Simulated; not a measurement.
**HgSe (model structure): what the settings do to the optical spectrum**

Settings are changed, step by step, from a base run on HgSe (model structure). The structure is a model built here, which may or may not match a known phase.

Main program and level: unnamed code; DFT, PBE, plane-wave PAW, default files, scalar-relativistic, independent-particle optical response without local fields.

This is a report of a sequence of runs, with most program output left out.

## Step 1: The structure

The cell holds 4 atoms: 2 Hg and 2 Se. Cell: a = 4.260 Å, b = 4.260 Å, c = 30.002 Å, α = 90.0°, β = 90.0°, γ = 90.0°. All Zn replaced by Hg in a single layer of ZnSe. Vacuum lies along c. The height across the vacuum is the one that the program set for its solve, not the one typed.

## Step 2: Relaxation

The structure was built or cut out here, so it is relaxed before any spectrum is computed.

This step: DFT, PBE, plane-wave PAW, default files, scalar-relativistic, relaxation.

input.yaml

```yaml
crystal:
  lattice:
    - [4.26046778, 0.0, 0.0]
    - [0.0, 4.26046778, 0.0]
    - [0.0, 0.0, 18.9900116]
  atoms:
    - { symbol: Hg, position: [0.0, 0.5, 0.5] }
    - { symbol: Hg, position: [0.5, 0.0, 0.5] }
    - { symbol: Se, position: [0.0, 0.0, 0.41834628] }
    - { symbol: Se, position: [0.5, 0.5, 0.58165372] }
  periodic: [true, true, false]
kpoints:
  mp_grid: { grid: [6, 6, 1] }
scf:
  occupations: { method: fermi_dirac, width: 0.05 }
hamiltonian:
  xc: pbe
  pseudopotentials: { kind: paw }
output:
  forces: true
  stress: true
relax:
  f_tol: 0.02
  max_steps: 50
  cell: {}
```

Command:

```
dft run input.yaml --threads 4 --pin off --max-ram 8192MiB --backend cpu --events-out ev --progress --plain --runs-dir out
```

Run time: 14 s. Hardware: 4 threads of Intel Xeon Platinum 8559C (Emerald Rapids), shared host; peak memory 1.1 GiB.

With the open boundary the program solves in a cell lengthened to 30.0 Å along the normal; volumes below are of that cell.

Step by step:

| step | energy less that of the first step (eV) | largest force component (eV/Å) | volume (Å³) |
| --- | --- | --- | --- |
| 1 | 0.0000 | 2.1055 | 544.59 |
| 2 | -0.5284 | 0.0127 | 560.50 |
| 3 | -0.6192 | 0.0107 | 591.11 |
| 4 | -0.6475 | 0.0056 | 617.78 |
| 5 | -0.6486 | 0.0053 | 624.42 |
| 6* | -0.6509 | 0.0059 | 624.42 |

Relaxation steps marked * repeat the geometry before them on a plane-wave basis chosen anew for their cell, so energy and pressure can jump there.

Forces are held to the 16 operations that the run works with; a distortion that breaks them can't arise in this run.

| cell as run | before | after | change |
| --- | --- | --- | --- |
| a (Å) | 4.260 | 4.562 | +7.1 % |
| b (Å) | 4.260 | 4.562 | +7.1 % |

The atoms that moved most (Å, along periodic axes as changes of fractional coordinates times the final cell, across vacuum about the mean position):

| atom | dx | dy | dz | length |
| --- | --- | --- | --- | --- |
| Se3 | 0.000 | 0.000 | -0.065 | 0.065 |
| Se4 | 0.000 | 0.000 | 0.065 | 0.065 |

The relaxation ends with a largest force component of 0.0059 eV/Å.

## Step 3: Spectrum

With the density converged, the vertical transitions are summed over the zone.

This step: DFT, PBE, plane-wave PAW, default files, scalar-relativistic, independent-particle optical response without local fields.

input.yaml

```yaml
crystal:
  lattice:
    - [4.5620580743, 0.0, 0.0]
    - [0.0, 4.5620580743, 0.0]
    - [0.0, 0.0, 18.23]
  atoms:
    - { symbol: Hg, position: [0.0, 0.5, 0.5] }
    - { symbol: Hg, position: [0.5, 0.0, 0.5] }
    - { symbol: Se, position: [0.0, 0.0, 0.4113927681] }
    - { symbol: Se, position: [0.5, 0.5, 0.5886072319] }
kpoints:
  mp_grid: { grid: [6, 6, 1] }
scf:
  occupations: { method: fixed }
hamiltonian:
  xc: pbe
  pseudopotentials: { kind: paw }
output:
  optics:
    e_range: [0, 10]
    de: 0.05
    sigma: 0.05
    nscf_kmesh: { grid: [10, 10, 1] }
    bands: { spectra_wanted_up_to: 10 }
```

Wall time 25 s (4 threads); peak memory 1.6 GiB; 94 s of CPU time.

Numbers from this step:

| Item | Value |
| --- | --- |
| static polarisability along x | 4.915 Å |
| onset (0.5 % absorbance, or the direct gap if higher) | 1.264 eV |
| strongest absorbance peak | 6.136 eV |
| peak absorbance | 21.54 % |
| least direct gap on the mesh | 0.4982 eV |
| bands summed | 72 |
| spectra valid up to | 14.19 eV |
| program's estimate of the k-sum error in Im epsilon | 0.08 % |
| electrons in the f-sum | 21.49 |

The absorbance of the free sheet, E ∥ x or y has structure finer than the step of the table below, so its rows give means over 0.25 eV, whole bins alone (the curve runs from 0 to 10 eV). Peaks (eV: height): 2.600: 17.1, 6.150: 21.4, 7.750: 11.8.

Table of absorbance of the free sheet, E ∥ x or y by photon energy; means over each step:

| photon energy (eV) | absorbance of the free sheet, E ∥ x or y (%) |
| --- | --- |
| 1.00 | 0.00163 |
| 1.25 | 0.782 |
| 1.50 | 2.66 |
| 1.75 | 3.24 |
| 2.00 | 4.97 |
| 2.25 | 11.1 |
| 2.50 | 14.5 |
| 2.75 | 12.1 |
| 3.00 | 7.27 |
| 3.25 | 5.37 |
| 3.50 | 4.32 |
| 3.75 | 3.68 |
| 4.00 | 3.21 |
| 4.25 | 2.80 |
| 4.50 | 2.37 |
| 4.75 | 2.67 |
| 5.00 | 4.33 |
| 5.25 | 7.50 |
| 5.50 | 12.9 |
| 5.75 | 17.6 |
| 6.00 | 19.1 |
| 6.25 | 16.3 |
| 6.50 | 10.9 |
| 6.75 | 9.68 |
| 7.00 | 9.17 |
| 7.25 | 6.77 |
| 7.50 | 6.42 |
| 7.75 | 9.95 |
| 8.00 | 8.97 |
| 8.25 | 8.87 |
| 8.50 | 6.54 |
| 8.75 | 5.81 |
| 9.00 | 5.18 |
| 9.25 | 2.91 |
| 9.50 | 2.55 |
| 9.75 | 2.57 |

## Step 4: Open boundary along the normal

A sheet's results per area should not hang on the cell's height; this step tests that.

Changes to input.yaml since step 3:

```diff
@@ -10,2 +10,3 @@
     - { symbol: Se, position: [0.5, 0.5, 0.5886072319] }
+  periodic: [true, true, false]
 kpoints:
```

Wall time 44 s (4 threads); peak memory 2 GiB.

Read-outs, printed or worked out from the files:

```
peak absorbance        : 21.59 %
bands summed           : 82
spectra valid up to    : 14.44 eV
electrons in the f-sum : 21.55
```

The absorbance of the free sheet has structure finer than the step of the table below, so its rows give means over 0.25 eV, whole bins alone (the curve runs from 0 to 10 eV). Peaks (eV: height): base run 2.600: 17.1, 6.150: 21.4, 7.750: 11.8; open boundary along the normal 2.600: 17.1, 6.150: 21.4, 7.750: 12.1.

The runs together. Absorbance of the free sheet against photon energy; means over each step:

| photon energy (eV) | base run (%) | open boundary along the normal (%) |
| --- | --- | --- |
| 1.00 | 0.00163 | 0.00163 |
| 1.25 | 0.782 | 0.781 |
| 1.50 | 2.66 | 2.66 |
| 1.75 | 3.24 | 3.24 |
| 2.00 | 4.97 | 4.97 |
| 2.25 | 11.1 | 11.1 |
| 2.50 | 14.5 | 14.5 |
| 2.75 | 12.1 | 12.1 |
| 3.00 | 7.27 | 7.27 |
| 3.25 | 5.37 | 5.37 |
| 3.50 | 4.32 | 4.32 |
| 3.75 | 3.68 | 3.68 |
| 4.00 | 3.21 | 3.21 |
| 4.25 | 2.80 | 2.80 |
| 4.50 | 2.37 | 2.37 |
| 4.75 | 2.67 | 2.67 |
| 5.00 | 4.33 | 4.34 |
| 5.25 | 7.50 | 7.52 |
| 5.50 | 12.9 | 12.8 |
| 5.75 | 17.6 | 17.5 |
| 6.00 | 19.1 | 19.3 |
| 6.25 | 16.3 | 16.3 |
| 6.50 | 10.9 | 10.9 |
| 6.75 | 9.68 | 9.44 |
| 7.00 | 9.17 | 8.99 |
| 7.25 | 6.77 | 6.80 |
| 7.50 | 6.42 | 7.08 |
| 7.75 | 9.95 | 10.1 |
| 8.00 | 8.97 | 8.63 |
| 8.25 | 8.87 | 7.82 |
| 8.50 | 6.54 | 7.35 |
| 8.75 | 5.81 | 6.21 |
| 9.00 | 5.18 | 4.69 |
| 9.25 | 2.91 | 3.12 |
| 9.50 | 2.55 | 2.68 |
| 9.75 | 2.57 | 2.54 |

The static polarisability stays at 4.91 Å, the least direct gap stays at 0.498 eV, the onset stays at 1.26 eV and the strongest peak stays at 6.14 eV, at 1.8 times the base run's time.

## Step 5: Spin-orbit coupling

Spin-orbit coupling splits p, d and f bands, most on heavy atoms, and doubles the states to solve for.

This step: DFT, PBE, plane-wave PAW, default files, with spin-orbit coupling, independent-particle optical response without local fields.

Changes to input.yaml since step 4:

```diff
@@ -10,3 +10,2 @@
     - { symbol: Se, position: [0.5, 0.5, 0.5886072319] }
-  periodic: [true, true, false]
 kpoints:
@@ -17,3 +16,6 @@
   xc: pbe
-  pseudopotentials: { kind: paw }
+  pseudopotentials: { kind: paw_fr }
+magnetization:
+  noncollinear: true
+  spin_orbit: true
 output:
```

Run time: 3.6 min. Hardware: 4 threads; peak memory 3.8 GiB; 13 min of CPU time.

Numbers from this step:

* static polarisability along x: 5.020 Å
* onset (0.5 % absorbance, or the direct gap if higher): 1.200 eV
* strongest absorbance peak: 5.972 eV
* peak absorbance: 20.28 %
* least direct gap on the mesh: 0.4651 eV
* bands summed: 144
* spectra valid up to: 14.09 eV
* electrons in the f-sum: 21.49

The absorbance of the free sheet has structure finer than the step of the table below, so its rows give means over 0.5 eV, whole bins alone (the curve runs from 0 to 10 eV). Peaks (eV: height): base run 2.60: 17.1, 6.15: 21.4, 7.75: 11.8; spin-orbit coupling 2.65: 16.9, 5.95: 20.1, 7.60: 12.2.

The runs together. Absorbance of the free sheet against photon energy; means over each step:

| photon energy (eV) | base run (%) | spin-orbit coupling (%) |
| --- | --- | --- |
| 0.5 | 0 | 0.0328 |
| 1.0 | 0.0130 | 0.173 |
| 1.5 | 2.46 | 2.56 |
| 2.0 | 5.72 | 5.77 |
| 2.5 | 14.0 | 13.2 |
| 3.0 | 7.55 | 7.73 |
| 3.5 | 4.37 | 4.38 |
| 4.0 | 3.22 | 3.23 |
| 4.5 | 2.43 | 2.90 |
| 5.0 | 4.39 | 7.75 |
| 5.5 | 13.1 | 12.3 |
| 6.0 | 18.8 | 17.0 |
| 6.5 | 11.3 | 11.4 |
| 7.0 | 8.77 | 8.26 |
| 7.5 | 7.18 | 9.81 |
| 8.0 | 9.53 | 7.99 |
| 8.5 | 6.79 | 4.60 |
| 9.0 | 4.76 | 4.25 |
| 9.5 | 2.57 | 4.05 |

The static polarisability goes from 4.91 to 5.02 Å, the least direct gap goes from 0.498 to 0.465 eV, the onset goes from 1.26 to 1.20 eV and the strongest peak goes from 6.14 to 5.97 eV, at 8.6 times the base run's time.

## Step 6: The ladder

Times are for 4 threads of Intel Xeon Platinum 8559C (Emerald Rapids), shared host. The series side by side:

| no. | run | least direct gap on the mesh (eV) | static polarisability along x (Å) | onset (0.5 % absorbance, or the direct gap if higher) (eV) | strongest absorbance peak (eV) | time | memory (GiB) |
| --- | --- | --- | --- | --- | --- | --- | --- |
| 1 | spectrum | 0.4982 | 4.915 | 1.264 | 6.136 | 25 s | 1.6 |
| 2 | open boundary along the normal | 0.4982 | 4.915 | 1.264 | 6.136 | 44 s | 2.0 |
| 3 | spin-orbit coupling | 0.4651 | 5.020 | 1.200 | 5.972 | 3.6 min | 3.8 |

## Step 7: Results

- static polarisability along x: 4.91 Å
- onset (0.5 % absorbance, or the direct gap if higher): 1.26 eV
- strongest absorbance peak: 6.14 eV
- peak absorbance: 21.5 %

**Reading.** The static polarisability moves most in “spin-orbit coupling” (+2 %). It changes by under 1 % in “open boundary along the normal”. The absorbance passes 0.5 % only at 1.26 eV, 0.77 eV above the least direct gap: the lowest transitions are weak or forbidden for this polarisation, or few states take part. Across the runs of step 6 the least direct gap on the mesh runs from 0.465 eV (spin-orbit coupling) to 0.498 eV (spectrum), while the wall time spans a factor of 8.6. Excitons and phonon-assisted transitions are missing, and so are local fields; PBE gaps are as a rule too small, which pulls the onset down and the polarisability up, while the missing spin-orbit coupling works the other way with such heavy atoms. In the base run ε includes the program's bounded estimate of what the bands above those summed add. Spin-orbit coupling is left out of the base run although heavy atoms are present. In the base run the cell is 18.2 Å high, and the in-plane polarisability is (ε − 1) times that height over 4π; a run in another cell uses its own height.

[Logs are printed without paths, hosts, clocks, repeated set-up lines and the standing remarks that a program may print on its own settings, such as how far it seeks lower states.]

[Hosts, paths, dates, database ids (printed as entryN), source tags and the programs' standing remarks are cut or masked in the printed files.]
